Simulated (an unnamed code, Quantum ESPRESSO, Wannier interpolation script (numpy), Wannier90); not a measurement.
# ZnPt: intrinsic spin Hall effect, part 2 of 2

Aim: the intrinsic spin Hall conductivity of ZnPt and its change with filling.

Quantum ESPRESSO and Wannier90; PBE, plane waves, spinors with spin–orbit coupling; Wannier interpolation.

So far. Step 2 (Self-consistent run): The run, held to time reversal, converged; its Fermi energy lies at 20.28 eV on this program's zero.

### Step 7. Check of the interpolation

Level of this step: PBE plane-wave DFT on spinors with spin-orbit coupling, PseudoDojo norm-conserving fully relativistic potentials; Wannier interpolation (Wannier90).

Before any sum the model is held against the path.

Input file w.win:

```
(the same file with)
geninterp = true
```

Started as:

```sh
> OMP_NUM_THREADS=1 postw90.x w > geninterp.out
```

What it wrote:

```text
[excerpt: banners, tables of k-points and intermediate centres left out]
                                    SYSTEM
                                    ------
                              Lattice Vectors (Ang)
                    a_1     2.864000   0.000000   0.000000
                    a_2     0.000000   2.864000   0.000000
                    a_3     0.000000   0.000000   3.510000
                   Unit Cell Volume:      28.79076  (Ang^3)
                        Reciprocal-Space Vectors (Ang^-1)
                    b_1     2.193850   0.000000   0.000000
                    b_2     0.000000   2.193850   0.000000
                    b_3     0.000000   0.000000   1.790081
 *----------------------------------------------------------------------------*
 |   Site       Fractional Coordinate          Cartesian Coordinate (Ang)     |
 +----------------------------------------------------------------------------+
 | zn   1   0.50000   0.50000   0.50000   |    1.43200   1.43200   1.75500    |
 | pt   1   0.00000   0.00000   0.00000   |    0.00000   0.00000   0.00000    |
 *----------------------------------------------------------------------------*
 *-------------------------------- POSTW90 -----------------------------------*
 |  Number of Wannier Functions               :                36             |
 |  Number of electrons per state             :                 1             |
 |  Scissor shift applied to conduction bands :             0.000             |
 |  Number of valence bands                   :       not defined             |
 |  Fermi energy (eV)                         :             0.000             |
 |  Output verbosity (1=low, 5=high)          :                 1             |
 |  Timing Level (1=low, 5=high)              :                 1             |
[... cut ...]
 *----------------------------------------------------------------------------*
 *----------------------------------------------------------------------------*
 *------------------------Generic Band Interpolation--------------------------*
 |  Compute Properties at given k-points      :                 T             |
 |  Calculate band gradients                  :                 F             |
 |  Write data into a single file             :                 T             |
 *----------------------------------------------------------------------------*
 *---------------------------------- K-MESH ----------------------------------*
 +----------------------------------------------------------------------------+
 |                    Distance to Nearest-Neighbour Shells                    |
 |                    ------------------------------------                    |
 |          Shell             Distance (Ang^-1)          Multiplicity         |
 |          -----             -----------------          ------------         |
 +----------------------------------------------------------------------------+
 | The b-vectors are chosen automatically                                     |
 | The following shells are used:                       1,  2                 |
 +----------------------------------------------------------------------------+
 |                        Shell   # Nearest-Neighbours                        |
 |                        -----   --------------------                        |
 |                          1               4                                 |
 |                          2               2                                 |
 +----------------------------------------------------------------------------+
 | Completeness relation is fully satisfied [Eq. (B1), PRB 56, 12847 (1997)]  |
 +----------------------------------------------------------------------------+
 |                  b_k Vectors (Ang^-1) and Weights (Ang^2)                  |
 |                  ----------------------------------------                  |
 |            No.         b_k(x)      b_k(y)      b_k(z)        w_b           |
 |            ---        --------------------------------     --------        |
 +----------------------------------------------------------------------------+
 |                           b_k Directions (Ang^-1)                          |
 |                           -----------------------                          |
 |            No.           x           y           z                         |
 |            ---        --------------------------------                     |
 +----------------------------------------------------------------------------+
 Reading restart information from file w.chk :
 written on   at 19:58:56 ... done
 *---------------------------------------------------------------------------*
 |                      Generic Band Interpolation routines                  |
 *---------------------------------------------------------------------------*
 |                                All done.                                  |
 *---------------------------------------------------------------------------*
 *===========================================================================*
 *===========================================================================*
 All done: postw90 exiting
```

Wannier model against the run's bands. Electronic bands along the path, in eV, zero at the Fermi level; # counts the bands kept:

```csv
point,#7,#8,#9,#10,#11,#12,#13,#14
Γ,-1.87,-1.87,-1.61,-1.61,-0.78,-0.78,2.18,2.18
halfway,-3.17,-3.17,-2.11,-2.11,-1.47,-1.47,3.41,3.41
X,-4.19,-4.19,-2.80,-2.80,-1.63,-1.63,1.05,1.05
halfway,-3.28,-3.28,-2.11,-2.11,-1.57,-1.57,1.00,1.00
M,-2.35,-2.35,-0.89,-0.89,-0.22,-0.22,0.06,0.06
halfway,-3.16,-3.16,-2.50,-2.50,-2.12,-2.12,4.33,4.33
Γ,-1.87,-1.87,-1.61,-1.61,-0.78,-0.78,2.18,2.18
halfway,-2.47,-2.47,-1.98,-1.98,-0.93,-0.93,-0.47,-0.47
Z,-3.21,-3.21,-2.36,-2.36,-1.73,-1.73,-1.01,-1.01
halfway,-2.73,-2.73,-2.12,-2.12,-1.60,-1.60,-1.37,-1.37
R,-2.19,-2.19,-1.93,-1.93,-1.32,-1.32,-1.08,-1.08
```

The same for DFT:

```csv
point,#7,#8,#9,#10,#11,#12,#13,#14
Γ,-1.87,-1.87,-1.61,-1.61,-0.78,-0.78,2.18,2.18
X,-4.30,-4.30,-2.80,-2.80,-1.63,-1.63,1.07,1.07
M,-2.35,-2.35,-0.93,-0.93,-0.27,-0.27,0.06,0.06
Γ,-1.87,-1.87,-1.61,-1.61,-0.78,-0.78,2.18,2.18
Z,-3.21,-3.21,-2.36,-2.36,-1.73,-1.73,-1.01,-1.01
R,-2.21,-2.21,-1.93,-1.93,-1.35,-1.35,-1.08,-1.08
```

Read from the output:

```yaml
miss_along_the_path_near_the_fermi_energy_r_m_s: 0.0185 eV
miss_along_the_path_near_the_fermi_energy_largest: 0.0565 eV
```

### Step 8. Berry-phase sums

The spin Berry curvature peaks sharply where spin–orbit coupling splits states near the Fermi energy, so the sum is repeated on finer meshes, and a temperature smooths the occupation step.

A script takes Wannier90's subspace and gauge as they are, with no iterations of its own, and reads the exact spin matrices. Pairs of states closer than 0.02 eV are damped in the spin and orbital sums (the key broadening serves the optics alone). Meshes are rounded to multiples of the Wannier mesh, and the results are averaged over the point group, which imposes its zeros and equalities. 

Input file berry.in:

```
seed = w
model = wannier90
reduce_mesh = true
fermi_energy = 20.27906
temperature = 100
threads = 2
electrons = 22
meshes = 20 20 16  40 40 32  65 65 52
outer_window = 9.55 62.5
frozen_window = 9.55 23.28
broadening = 0.1
```

Started as:

```sh
> python berry.py berry.in
```

What it wrote:

```text
Wannier interpolation of Berry-phase quantities

 bands 74, functions 36, k-points 100 (5 5 4), neighbours 6
 states in the outer window: 66 to 72; frozen: 22 to 24
 subspace: Omega_I = 22.8930 A^2 [...]; least singular value of the projections 1.80e-01; [...]; share on the trial orbitals 0.9695
 total spread 41.6013 A^2
   n      centre (A)                     spread (A^2)
   1    1.4320    1.4320    1.7550     1.4306
   2    1.4320    1.4320    1.7550     1.4306
   3    1.4320    1.4320    1.7550     1.4493
   4    1.4320    1.4320    1.7550     1.4493
   5    1.4320    1.4320    1.7550     1.4396
   6    1.4320    1.4320    1.7550     1.4396
[...]
sums are averaged over 32 operations of the point group (16 with time reversal)
 Fermi level of the model for 22 electrons at 100 K: 20.1416 eV (-137 meV from the typed one)
 model ready after 16 s

 anomalous Hall conductivity at the Fermi level (S/cm)
   mesh            T = 0: yz          zx          xy    |  T: yz          zx          xy       seconds   points summed
   20   20   16          0.0         0.0         0.0  |         0.0         0.0         0.0      19.7      6400
   40   40   32          0.0         0.0         0.0  |         0.0         0.0         0.0      21.8      7500
   65   65   52          0.0         0.0         0.0  |         0.0         0.0         0.0      54.9     19600
 mesh 20 20 16: spin Hall z:xy x:yz y:zx     293.9     522.5     460.6; orbital    -125.8    -346.2    1001.4; Nernst   0.000   0.000   0.000
 mesh 40 40 32: spin Hall z:xy x:yz y:zx     285.8     529.2     462.8; orbital     -91.9    -354.6    1031.4; Nernst   0.000   0.000   0.000
 mesh 65 65 52: spin Hall z:xy x:yz y:zx     274.6     522.3     455.4; orbital     -91.1    -348.4    1032.3; Nernst   0.000   0.000   0.000
 largest part removed by the averaging on the shifted mesh 20 20 16 (noise of model and mesh): ahc 0, shc 4, ohc 23

 at the Fermi level, T = 100 K: states below 22.004, density of states 0.535 /eV a cell
[...]
plasma energies xx yy zz (eV):    7.155    7.155    8.436
[...]
spin Hall conductivity ((hbar/e) S/cm); rows current, columns field
   x         0.0        0.0        0.0
             0.0        0.0      522.3
             0.0     -455.4        0.0
   y         0.0        0.0     -522.3
             0.0        0.0        0.0
           455.4        0.0        0.0
   z         0.0      274.6        0.0
          -274.6        0.0        0.0
             0.0        0.0        0.0
 orbital (atom-centred) Hall conductivity ((hbar/e) S/cm); rows current, columns field
   x         0.0        0.0        0.0
             0.0        0.0     -348.4
             0.0    -1032.3        0.0
   y         0.0        0.0      348.4
             0.0        0.0        0.0
          1032.3        0.0        0.0
   z         0.0      -91.1        0.0
            91.1        0.0        0.0
             0.0        0.0        0.0
[...]
done after 112 s
```

The job ended after 1.9 min (2 threads; peak memory 0.45 GiB; 3.6 min of CPU time).

Counting electrons on the dense mesh moves the Fermi energy by -137 meV from the typed one; the mesh and smearing of the self-consistent run and the miss of the model all enter. All sums of the script use the moved value.

The model follows the run's bands within 1.5 eV of the Fermi energy to 18 meV r.m.s. and 56 meV at worst, inside the 50 and 400 meV that were set as limits.

On the meshes from coarse to fine the spin Hall component z:xy at 100 K reads 294, 286 and 275 (hbar/e) S/cm. The last step changes it by about 4 %, in the same direction as the step before and not much less, so it is still drifting.

T = 100 K, mesh [65, 65, 52]. Spin Hall conductivity against shift of the Fermi energy, zero at the neutral filling; values in (hbar/e) S/cm:

```csv
shift of the Fermi energy (eV),z:xy,x:yz,y:zx
-1.50,-64.9,870,1279
-1.40,34.7,1083,1290
-1.35,43.4,1191,1340
-1.25,124,1324,1416
-1.20,216,1310,1400
-1.10,397,1292,1381
-1.00,472,1189,1272
-0.95,480,1126,1201
-0.85,464,986,1024
-0.75,386,858,862
-0.70,375,807,805
-0.60,352,731,715
-0.55,342,696,675
-0.45,326,645,616
-0.35,307,601,563
-0.30,300,581,541
-0.20,286,552,505
-0.10,280,531,476
-0.05,285,527,466
0.00,275,522,455
0.05,276,521,450
0.10,282,519,448
0.20,283,514,452
0.30,234,489,440
0.35,215,477,435
0.45,178,446,420
0.55,146,425,409
0.60,132,409,400
0.70,114,385,386
0.75,100,378,383
0.85,78.9,354,368
0.95,63,341,362
1.00,51.5,329,353
1.10,42.8,316,346
1.20,27.8,300,336
1.25,27.8,294,331
1.35,18.8,282,323
1.40,18.9,278,322
1.50,15.2,270,314
```

Lorentzian half width 0.1 eV; sound only where both levels lie in the frozen window. Table of interband conductivity by photon energy:

```csv
photon energy (eV),Re xx = Re yy (S/cm),Re zz (S/cm)
0.0000,304,335
0.2500,414,433
0.5000,783,952
0.7500,1332,2247
1.0000,1715,3043
1.2500,2430,3449
1.5000,3400,3318
1.7500,4004,3257
2.0000,4257,3157
2.2500,4480,3121
2.5000,4611,3162
2.7500,4550,3271
3.0000,4390,3622
3.2500,4193,3870
3.5000,4252,3633
3.7500,4231,3600
4.0000,4033,3700
4.2500,3962,3344
4.5000,4152,3218
4.7500,4580,3525
5.0000,5104,4088
5.2500,4628,4250
5.5000,4717,4247
5.7500,5018,4325
6.0000,5441,4477
```

### Step 9. Spin Hall conductivity by postw90

postw90 gives one component by its own formula, as a check of size and sign.

Input file w.win:

```
(the same file with)
berry = true
berry_task = shc
shc_method = qiao
berry_kmesh = 15 15 12
shc_alpha = 1
shc_beta = 2
shc_gamma = 3
kubo_adpt_smr = false
kubo_smr_fixed_en_width = 0.05
fermi_energy_min = 19.2791
fermi_energy_max = 21.2791
fermi_energy_step = 0.1
```

Started as:

```sh
> OMP_NUM_THREADS=1 mpirun -n 2 postw90.x w > shc.out
```

What it wrote:

```text
[excerpt: banners, tables of k-points and intermediate centres left out]
                                    SYSTEM
                                    ------
                              Lattice Vectors (Ang)
                    a_1     2.864000   0.000000   0.000000
                    a_2     0.000000   2.864000   0.000000
                    a_3     0.000000   0.000000   3.510000
                   Unit Cell Volume:      28.79076  (Ang^3)
                        Reciprocal-Space Vectors (Ang^-1)
                    b_1     2.193850   0.000000   0.000000
                    b_2     0.000000   2.193850   0.000000
                    b_3     0.000000   0.000000   1.790081
 *----------------------------------------------------------------------------*
 |   Site       Fractional Coordinate          Cartesian Coordinate (Ang)     |
 +----------------------------------------------------------------------------+
 | zn   1   0.50000   0.50000   0.50000   |    1.43200   1.43200   1.75500    |
 | pt   1   0.00000   0.00000   0.00000   |    0.00000   0.00000   0.00000    |
 *----------------------------------------------------------------------------*
 *-------------------------------- POSTW90 -----------------------------------*
 |  Number of Wannier Functions               :                36             |
 |  Number of electrons per state             :                 1             |
 |  Scissor shift applied to conduction bands :             0.000             |
 |  Number of valence bands                   :       not defined             |
 |  Fermi energy     :      21 steps from   19.279 to   21.279 eV             |
 |  Output verbosity (1=low, 5=high)          :                 1             |
 |  Timing Level (1=low, 5=high)              :                 1             |
[... cut ...]
 +----------------------------------------------------------------------------+
 | Completeness relation is fully satisfied [Eq. (B1), PRB 56, 12847 (1997)]  |
 +----------------------------------------------------------------------------+
 |                  b_k Vectors (Ang^-1) and Weights (Ang^2)                  |
 |                  ----------------------------------------                  |
 |            No.         b_k(x)      b_k(y)      b_k(z)        w_b           |
 |            ---        --------------------------------     --------        |
 +----------------------------------------------------------------------------+
 |                           b_k Directions (Ang^-1)                          |
 |                           -----------------------                          |
 |            No.           x           y           z                         |
 |            ---        --------------------------------                     |
 +----------------------------------------------------------------------------+
 Reading restart information from file w.chk :
 written on   at 19:58:56 ... done
 Reading overlaps from w.mmn in get_AA_R
 Reading spin matrices from w.spn in get_SS_R : Created
 Reading spin matrices from w.spn in get_SHC_R : Created
 Reading overlaps from w.mmn in get_SHC_R
 Properties calculated in module  b e r r y
   * Spin Hall Conductivity
     Qiao's SHC (Phys.Rev.B 98.214402)
     Fermi energy scan
 Calculation started
   k-points       wall      diff
 Interpolation grid: 15 15 12
 Using fixed smearing
       fixed smearing width    0.050 eV
 Output data files related to Spin Hall conductivity:
   * w-shc-fermiscan.dat
 All done: postw90 exiting
```

T = 0 K, mesh [15, 15, 12]. Table of spin Hall conductivity, z:xy by shift of the Fermi energy, zero at the Fermi energy typed for the model:

```csv
shift of the Fermi energy (eV),"spin Hall conductivity, z:xy ((hbar/e) S/cm)"
-1.000,412
-0.900,350
-0.800,306
-0.700,253
-0.600,264
-0.500,197
-0.400,168
-0.300,238
-0.200,212
-0.100,217
0.000,212
0.100,192
0.200,190
0.300,138
0.400,130
0.500,95.9
0.600,23
0.700,14.5
0.800,7.1
0.900,3.7
1.000,27.1
```

The scan is centred on the Fermi energy typed for the model. At zero temperature and on this coarse mesh it is a rough check: at zero shift it gives 212, and the dense sum at 100 K gave 275 for this component, at a Fermi energy moved by -137 meV. The two also damp close pairs of states differently (0.05 and 0.02 eV), which matters where spin–orbit splittings are that small.

### Step 10. By hand

The volume an atom is 14.40 Å³, and its cube root, d = 2.43 Å, serves as a length scale. One conductance quantum over that length gives (e²/h)/d = 3.874×10⁻⁵ S / 2.43×10⁻⁸ cm = 1594 S/cm. The computed 275 (ħ/e) × S/cm is 0.17 of that. For a sample with a resistivity of 50 μΩ cm (σ = 2×10⁴ S/cm, a value assumed for the example) the spin Hall angle, θ = (2e/ħ) σ_s/σ, would be 2 × 275/20000 = 2.8 %; authors who leave out the factor 2 quote half of that.

### Step 11. Results

| Item | Value |
| --- | --- |
| spin Hall conductivity z:xy (spin:current,field) at 100 K | 275 (hbar/e) S/cm |
| Wannier functions | 36, miss along the path 18 meV r.m.s. near the Fermi energy |

The spin Hall conductivity z:xy is 275 (hbar/e) S/cm. Within ±1.0 eV this spin Hall component is largest in size, about 487, with the Fermi energy shifted by -0.90 eV; away from zero shift the mesh wasn't checked. The largest component of the tensor is another one, x:yz with 522 on the last mesh and 529 on the one before. Only the intrinsic part is computed; wherever there are carriers, scattering adds side-jump and skew parts of either sign.

[Logs and program files are shortened in this print: banners, set-up blocks, solver, clock and traceback lines can be left out without a mark of their own.]

[Logs are printed without paths, hosts, clocks, repeated set-up lines and the standing remarks that a program may print on its own settings, such as how far it seeks lower states.]

[Hosts, paths, dates, database ids (printed as entryN), source tags and the programs' standing remarks are cut or masked in the printed files.]

[Where a cell is said to come from a database of computed structures, the database is the Materials Project.]

[Lattice constants of own cells that a recipe calls measured were typed without a cited source.]

[This study's Quantum ESPRESSO runs used version 7.5.]
